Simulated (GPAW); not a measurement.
# GaP (R-3m): G0W0 on several meshes in GPAW

Aim: the GW shift of GaP (R-3m) against the k mesh.

Method: LDA and many-body steps on it, plane waves, in GPAW 26.7.0.

## 1. The starting structure

It takes space group R-3m (No. 166, trigonal). The conventional cell has a = 3.886 Å, b = 3.886 Å, c = 19.292 Å, α = 90.00°, β = 90.00°, γ = 120.00°. Nearest to Ga lie 3 P at 2.40 Å and 1 Ga at 2.49 Å. Nearest to P lie 1 P at 2.21 Å and 3 Ga at 2.40 Å. Farther neighbours are not listed.

Structure file:

```
Ga P
1.0
     1.94302    1.12180    6.43081
    -1.94302    1.12180    6.43081
     0.00000   -2.24360    6.43081
Ga P
2 2
Direct
  0.43537 0.43537 0.43537
  0.56463 0.56463 0.56463
  0.05739 0.05739 0.05739
  0.94261 0.94261 0.94261
```

The cell and positions are those that the Materials Project relaxed with its own functionals (PBE, PBE+U or r2SCAN), kept fixed. This is not the form that GaP usually takes at ambient conditions.

## 2. Empty states on the mesh, 4×4×4 mesh, 293 bands

This step: GPAW 26.7.0; DFT, LDA, plane waves, PAW.

The sums over transitions need many empty states on a uniform mesh; this step solves for them.

run.py reads:

```python
import json
import numpy as np
from gpaw.mpi import world
from gpaw import GPAW

calc = GPAW('gs.gpw').fixed_density(kpts={'size': (4, 4, 4), 'gamma': True},
    parallel={'domain': 1, 'band': 1},
    txt='nscf.txt')
calc.diagonalize_full_hamiltonian(nbands=293)
calc.write('full.gpw', mode='all')
res = {}
kpts = calc.get_ibz_k_points()
res['kpts'] = kpts
res['eigenvalues'] = [calc.get_eigenvalues(kpt=k) for k in range(len(kpts))]
res['n_electrons'] = calc.get_number_of_electrons()

if world.rank == 0:
    with open('result.json', 'w') as f:
        json.dump(res, f, default=lambda x: x.tolist())
```

Started as:

```console
> mpirun -n 4 gpaw python run.py
```

Numbers of over 12 decimals in the logs are rounded to 6 here.

The program printed:

```text
Diagonalizing LCAO Hamiltonian
Converting LCAO to pw mode
convergence criteria:
- Maximum integral of absolute [eigenst]ate change: 4e-08 eV^2 / valence electron
maximum number of iterations: 100

SCF iterations
|iter     |     time |      energy | eigst |  dens |
|iter:   1|  |             | +0.68 |       |
|iter:   2|  |             | -1.02 |       |
|iter:   3|  |             | -2.32 |       |
[...]
|iter:   7|  |             | -6.32 |       |
|iter:   8|  |             | -7.11 |       |
|iter:   9|  |             | -7.92c|       |
SCF steps: 9
  __  _  _
 | _ |_)|_||  |
 |__||  | ||/\| - 26.7.0

Input parameters:
  mode=PW(ecut=450.000000),
  convergence={'density': 1e-06, 'bands': -3},
  gpts=array([35, 35, 35]),
  kpts=MonkhorstPack(size=(4, 4, 4), gamma=True),
  maxiter=100,
  nbands=16,
  occupations=Occupations(name='fermi-dirac', width=0.001, fixmagmom=False),
  parallel={'domain': 1, 'band': 1},
  xc=XC(name='LDA')
Matrix size: 1831x1831
# Writing to full.gpw (mode='all')
  [... matrices ...]

timing:  # [seconds]
  Total: 33.261  # ━━━━━━━━━━━━━━━━━━━━━━━━━━━━━━━━━━━━━━━━━━━━━━━━━━━━━━━━━━
```

The job ended after 40 s (4 MPI ranks of Arm Neoverse V1, shared host; peak memory 1.9 GiB).

Numbers from this step:

- gap: 0.7240 eV
- k of the valence top: 0, 0, 0
- k of the conduction bottom: 0.5, 0.5, 0
- least direct gap: 0.9930 eV
- k points computed: 13
- lowest point of the top converged band, above the valence top: 118.0859 eV

On this mesh the gap is 0.724 eV.

## 3. 4×4×4

Now the one-shot GW correction: screening in the RPA, then the self-energy of the levels asked for.

This step: G0W0 on LDA, plane waves, PAW.

run.py reads:

```python
import json
import numpy as np
from gpaw.mpi import world
from gpaw.response.g0w0 import G0W0

gw = G0W0('full.gpw',
    filename='gw',
    kpts=[0, 10],
    bands=(6, 10),
    ecut=39,
    nbands=46,
    integrate_gamma='WS',
    ppa=True)
gw.calculate()
res = {mode: {k: v for k, v in r.items() if k != 'sigma_eskwn'}
       for mode, r in gw.all_results.items()}

if world.rank == 0:
    with open('result.json', 'w') as f:
        json.dump(res, f, default=lambda x: x.tolist())
```

Started as:

```console
> mpirun -n 4 gpaw python run.py
```

The program printed:

```text
Using integrator: PointIntegrator
FrequencyGridDescriptor(from 0.000+0.000j to 0.000+27.211j eV, 2 points)
Nonperiodic BCs:  [False False False]
Using integrator: PointIntegrator
FrequencyGridDescriptor(from 0.000+0.000j to 0.000+27.211j eV, 2 points)
Nonperiodic BCs:  [False False False]
  ___  _ _ _
 |   || | | |
 | | || | | |
 |__ ||_____|
 |___|

BZ k-points: Symmetries present (total): 12

  [... matrices ...]
64 k-points: 4 x 4 x 4 Monkhorst-Pack grid + [1/8,1/8,1/8]
13 k-points in the irreducible part of the Brillouin zone
       k-points in crystal coordinates                weights
   0:     0.00000000    0.00000000    0.00000000          1/64
   1:     0.25000000    0.00000000   -0.25000000          6/64
   2:     0.25000000    0.00000000    0.00000000          6/64
   3:     0.25000000    0.25000000   -0.25000000          6/64
   4:     0.25000000    0.25000000    0.00000000          6/64
   5:     0.25000000    0.25000000    0.25000000          2/64
   6:     0.50000000    0.00000000    0.00000000          3/64
   7:     0.50000000    0.25000000   -0.25000000          6/64
   8:     0.50000000    0.25000000    0.00000000         12/64
   9:     0.50000000    0.25000000    0.25000000          6/64
          ...
  12:     0.50000000    0.50000000    0.50000000          1/64

Distributing spins, k-points and bands (1 x 2 x 4) over 4 processes
Number of blocks: 1

Quasi particle states:
k-points (IBZ indices): [0, 10]
Band range: (6, 10)
  [... matrices ...]
Computational parameters:
Plane wave cut-off: 39 eV
Number of bands: 46
Coulomb cutoff: None
Broadening: 0.1 eV

fxc modes: GW
Kernel: RPA
Using Godby-Needs plasmon-pole approximation:
  Fitting energy: i*E0, E0 = 1.000 Hartree
Summing all q:

Calculating screened Coulomb potential
No Coulomb truncation
FrequencyGridDescriptor(from 0.000+0.000j to 0.000+27.211j eV, 2 points)
Removing empty qpoint cache files...

Calculating chi0 body with:
    Ground state adapter containing:
    Number of spins: 1
    Number of kpoints: 64
    Number of irreducible kpoints: 13
    Number of completely occupied states: 8
    Number of partially occupied states: 8
    Occupied states memory: 5.233765 M / cpu

    Linear response parametrization:
    q_c: [0.0, 0.0, 0.0]
    Number of frequency points: 2
    Planewave cutoff: 39.0
    Number of bands: 46
    Number of planewaves: 37
    Broadening (eta): 1e-06
    comm.size: 4
    kncomm.size: 4
    blockcomm.size: 1

    Memory estimate of potentially large arrays:
        chi0_wGG: 0.041779 M / cpu
Integrating chi0 body.

Symmetries of q_c:
    Direct symmetries (Uq -> q): 12
    Indirect symmetries (TUq -> q): 0
In total 12 allowed symmetries.

  [... matrices ...]
13 groups of equivalent kpoints. 79.6875% reduction.

Integral kind: response function
Integrating chi0 head and wings.

Symmetries of q_c:
    Direct symmetries (Uq -> q): 12
    Indirect symmetries (TUq -> q): 0
In total 12 allowed symmetries.

  [... matrices ...]
13 groups of equivalent kpoints. 79.6875% reduction.

Integral kind: response function wings

Calculating chi0 body with:
    Ground state adapter containing:
    Number of spins: 1
    Number of kpoints: 64
    Number of irreducible kpoints: 13
    Number of completely occupied states: 8
    Number of partially occupied states: 8
    Occupied states memory: 5.233765 M / cpu

    Linear response parametrization:
[... the further q-points ...]

Results:
f:      Occupation numbers
eps:     KS-eigenvalues [eV]
vxc:     KS vxc [eV]
exx:     Exact exchange [eV]
sigma:   Self-energies [eV]
dsigma:  Self-energy derivatives
Z:       Renormalization factors
qp:      QP-energies [eV]

k-point 0 (0): (0.000, 0.000, 0.000)                GW
band       f     eps     vxc     exx   sigma  dsigma       Z      qp
                                                                   GW
   6   1.000   4.662 -14.865 -16.248   1.902  -0.276   0.784   5.069
   7   1.000   4.662 -14.865 -16.248   1.902  -0.276   0.784   5.069
   8   0.000   5.655 -12.632  -8.178  -3.183  -0.256   0.796   6.667
   9   0.000   6.035 -16.210 -11.463  -2.929  -0.266   0.790   7.471

k-point 1 (10): (0.500, 0.500, 0.000)                GW
band       f     eps     vxc     exx   sigma  dsigma       Z      qp
                                                                   GW
   6   1.000   3.456 -14.072 -15.894   2.240  -0.285   0.778   3.781
   7   1.000   4.167 -13.476 -14.540   1.563  -0.271   0.787   4.559
   8   0.000   5.386 -11.806  -7.844  -3.056  -0.258   0.795   6.107
   9   0.000   6.033 -10.825  -6.537  -3.339  -0.252   0.799   6.791
```

Run time: 48 s. Hardware: 4 MPI ranks; peak memory 1.5 GiB; 3.2 min of CPU time.

Numbers from this step:

```yaml
g0w0_gap_on_the_points_computed: 1.038 eV
least_direct_g0w0_gap_on_the_computed_points: 1.548 eV
z_at_the_valence_top: 0.7837
z_at_the_conduction_bottom: 0.7950
starting_gap_on_the_mesh: 0.7240 eV
k_of_the_valence_top: 0, 0, 0
k_of_the_conduction_bottom: 0.5, 0.5, 0
```

The gap on the mesh goes from 0.72 eV to 1.04 eV, a correction of +0.31 eV.

## 4. Empty states on the mesh, 6×6×6 mesh, 56 bands

This step: DFT, LDA, plane waves, PAW.

run.py reads:

```python
import json
import numpy as np
from gpaw.mpi import world
from gpaw import GPAW

calc = GPAW('gs.gpw').fixed_density(kpts={'size': (6, 6, 6), 'gamma': True},
    nbands=65,
    convergence={'bands': 56},
    txt='nscf.txt')
calc.write('full.gpw', mode='all')
res = {}
kpts = calc.get_ibz_k_points()
res['kpts'] = kpts
res['eigenvalues'] = [calc.get_eigenvalues(kpt=k) for k in range(len(kpts))]
res['n_electrons'] = calc.get_number_of_electrons()

if world.rank == 0:
    with open('result.json', 'w') as f:
        json.dump(res, f, default=lambda x: x.tolist())
```

Started as:

```console
> mpirun -n 4 gpaw python run.py
```

The program printed:

```text
Diagonalizing LCAO Hamiltonian
Converting LCAO to pw mode
convergence criteria:
- Maximum integral of absolute [eigenst]ate change: 4e-08 eV^2 / valence electron
maximum number of iterations: 100

SCF iterations
|iter     |     time |      energy | eigst |  dens |
|iter:   1|  |             | +3.85 |       |
|iter:   2|  |             | +2.50 |       |
|iter:   3|  |             | +1.21 |       |
[...]
|iter:   9|  |             | -6.39 |       |
|iter:  10|  |             | -7.20 |       |
|iter:  11|  |             | -7.88c|       |
SCF steps: 11
  __  _  _
 | _ |_)|_||  |
 |__||  | ||/\| - 26.7.0

Input parameters:
  mode=PW(ecut=450.000000),
  convergence={'bands': 56},
  gpts=array([35, 35, 35]),
  kpts=MonkhorstPack(size=(6, 6, 6), gamma=True),
  maxiter=100,
  nbands=65,
  occupations=Occupations(name='fermi-dirac', width=0.001, fixmagmom=False),
  parallel={},
  xc=XC(name='LDA')
# Writing to full.gpw (mode='all')
  [... matrices ...]

timing:  # [seconds]
  Total: 0.049  # ━━━━━━━━━━━━━━━━━━━━━━━━━━━━━━━━━━━━━━━━━━━━━━━━━━━━━━━━━━━
```

Wall time 46 s (4 MPI ranks); peak memory 0.9 GiB.

Numbers from this step:

- gap: 0.7240 eV
- k of the valence top: 0, 0, 0
- k of the conduction bottom: 0.5, 0.5, 0
- least direct gap: 0.9930 eV
- k points computed: 32
- lowest point of the top converged band, above the valence top: 29.44 eV

On this mesh the gap is 0.724 eV.

## 5. 6×6×6

This step: G0W0 on LDA, plane waves, PAW.

run.py reads:

```python
import json
import numpy as np
from gpaw.mpi import world
from gpaw.response.g0w0 import G0W0

gw = G0W0('full.gpw',
    filename='gw',
    kpts=[0, 28],
    bands=(6, 10),
    ecut=39,
    nbands=46,
    integrate_gamma='WS',
    ppa=True)
gw.calculate()
res = {mode: {k: v for k, v in r.items() if k != 'sigma_eskwn'}
       for mode, r in gw.all_results.items()}

if world.rank == 0:
    with open('result.json', 'w') as f:
        json.dump(res, f, default=lambda x: x.tolist())
```

Started as:

```console
> mpirun -n 4 gpaw python run.py
```

The program printed:

```text
Using integrator: PointIntegrator
FrequencyGridDescriptor(from 0.000+0.000j to 0.000+27.211j eV, 2 points)
Nonperiodic BCs:  [False False False]
Using integrator: PointIntegrator
FrequencyGridDescriptor(from 0.000+0.000j to 0.000+27.211j eV, 2 points)
Nonperiodic BCs:  [False False False]
  ___  _ _ _
 |   || | | |
 | | || | | |
 |__ ||_____|
 |___|

BZ k-points: Symmetries present (total): 12

  [... matrices ...]
216 k-points: 6 x 6 x 6 Monkhorst-Pack grid + [1/12,1/12,1/12]
32 k-points in the irreducible part of the Brillouin zone
       k-points in crystal coordinates                weights
   0:     0.00000000    0.00000000    0.00000000          1/216
   1:     0.16666667    0.00000000   -0.16666667          6/216
   2:     0.16666667    0.00000000    0.00000000          6/216
[...]
9:     0.33333333    0.00000000    0.00000000          6/216
          ...
  31:     0.50000000    0.50000000    0.50000000          1/216

Distributing spins, k-points and bands (1 x 2 x 4) over 4 processes
Number of blocks: 1

Quasi particle states:
k-points (IBZ indices): [0, 28]
Band range: (6, 10)
  [... matrices ...]
Computational parameters:
Plane wave cut-off: 39 eV
Number of bands: 46
Coulomb cutoff: None
Broadening: 0.1 eV

fxc modes: GW
Kernel: RPA
Using Godby-Needs plasmon-pole approximation:
  Fitting energy: i*E0, E0 = 1.000 Hartree
Summing all q:

Calculating screened Coulomb potential
No Coulomb truncation
FrequencyGridDescriptor(from 0.000+0.000j to 0.000+27.211j eV, 2 points)
Removing empty qpoint cache files...

Calculating chi0 body with:
    Ground state adapter containing:
    Number of spins: 1
    Number of kpoints: 216
    Number of irreducible kpoints: 32
    Number of completely occupied states: 8
[...]
q_c: [1.3877787807814457e-17, 1.3877787807814457e-17, 1.3877787807814457e-17]
    Number of frequency points: 2
    Planewave cutoff: 39.0
    Number of bands: 46
    Number of planewaves: 37
    Broadening (eta): 1e-06
    comm.size: 4
    kncomm.size: 4
    blockcomm.size: 1

    Memory estimate of potentially large arrays:
        chi0_wGG: 0.041779 M / cpu
Integrating chi0 body.

Symmetries of q_c:
    Direct symmetries (Uq -> q): 12
    Indirect symmetries (TUq -> q): 0
In total 12 allowed symmetries.

  [... matrices ...]
32 groups of equivalent kpoints. 85.185185% reduction.

Integral kind: response function
Integrating chi0 head and wings.

Symmetries of q_c:
    Direct symmetries (Uq -> q): 12
    Indirect symmetries (TUq -> q): 0
In total 12 allowed symmetries.

  [... matrices ...]
32 groups of equivalent kpoints. 85.185185% reduction.

Integral kind: response function wings

Calculating chi0 body with:
    Ground state adapter containing:
    Number of spins: 1
    Number of kpoints: 216
    Number of irreducible kpoints: 32
    Number of completely occupied states: 8
    Number of partially occupied states: 8
[... the further q-points ...]

Results:
f:      Occupation numbers
eps:     KS-eigenvalues [eV]
vxc:     KS vxc [eV]
exx:     Exact exchange [eV]
sigma:   Self-energies [eV]
dsigma:  Self-energy derivatives
Z:       Renormalization factors
qp:      QP-energies [eV]

k-point 0 (0): (0.000, 0.000, 0.000)                GW
band       f     eps     vxc     exx   sigma  dsigma       Z      qp
                                                                   GW
   6   1.000   4.662 -14.865 -16.050   1.725  -0.276   0.784   5.086
   7   1.000   4.662 -14.865 -16.050   1.725  -0.276   0.784   5.086
   8   0.000   5.655 -12.632  -8.375  -3.009  -0.255   0.797   6.649
[...]
k-point 1 (28): (0.500, 0.500, 0.000)                GW
band       f     eps     vxc     exx   sigma  dsigma       Z      qp
                                                                   GW
[...]
8   0.000   5.386 -11.806  -7.920  -2.973  -0.259   0.794   6.111
   9   0.000   6.033 -10.825  -6.635  -3.253  -0.252   0.798   6.781
```

Wall time 5.9 min (4 MPI ranks); peak memory 2.3 GiB; 24 min of CPU time.

Numbers from this step:

* G0W0 gap on the points computed: 1.026 eV
* least direct G0W0 gap on the computed points: 1.557 eV
* Z at the valence top: 0.7836
* Z at the conduction bottom: 0.7942
* starting gap on the mesh: 0.7240 eV
* k of the valence top: 0, 0, 0
* k of the conduction bottom: 0.5, 0.5, 0

Against G0W0 in GPAW (4×4×4 mesh, 46 bands, screening to 39 eV, Godby-Needs plasmon pole), the gap moves by −0.012 eV.

## 6. The runs together

Times are wall times on 4 MPI ranks of Arm Neoverse V1, shared host, good to a factor of about two.

```
  run   mesh  bands  screening cutoff (eV)  DFT gap (eV)  gap on the mesh (eV)  direct (eV)     time
4×4×4  4×4×4     46                     39         0.724                 1.038        1.548     48 s
6×6×6  6×6×6     46                     39         0.724                 1.026        1.557  5.9 min
```

## 7. What came out

* 4×4×4: 1.038 eV
* 6×6×6: 1.026 eV
* known limits: not at the basis limit; no spin-orbit coupling

6×6×6: −0.012 eV against 4×4×4. Bands and cutoff are finite, so the gap is not at the basis limit. The miss can reach some tenths of an eV and take either sign; the mesh is an error of its own. These stock PAW sets were not made for GW; the filled d or f shell of Ga lies in the frozen core, which bears on start and correction. In the G0W0 runs levels were corrected at 2 k points alone, so a gap called «on the mesh» is the least over those, and an edge elsewhere would be missed. Mesh or cutoff lie under what a gap needs, so these runs test behaviour and cost; their gaps are not to be quoted. The many-body steps are scalar-relativistic: spin-orbit coupling is not in them.

[Paths, hosts, dates, memory and timing lines, banners, echoed tables and standing remarks are left out of the program output.]

[Logs are printed without paths, hosts, clocks, repeated set-up lines and the standing remarks that a program may print on its own settings, such as how far it seeks lower states.]

[Runs of the session that timed out or met a known fault of the program may be left out.]

[Hosts, paths, dates, database ids (printed as entryN), source tags and the programs' standing remarks are cut or masked in the printed files.]
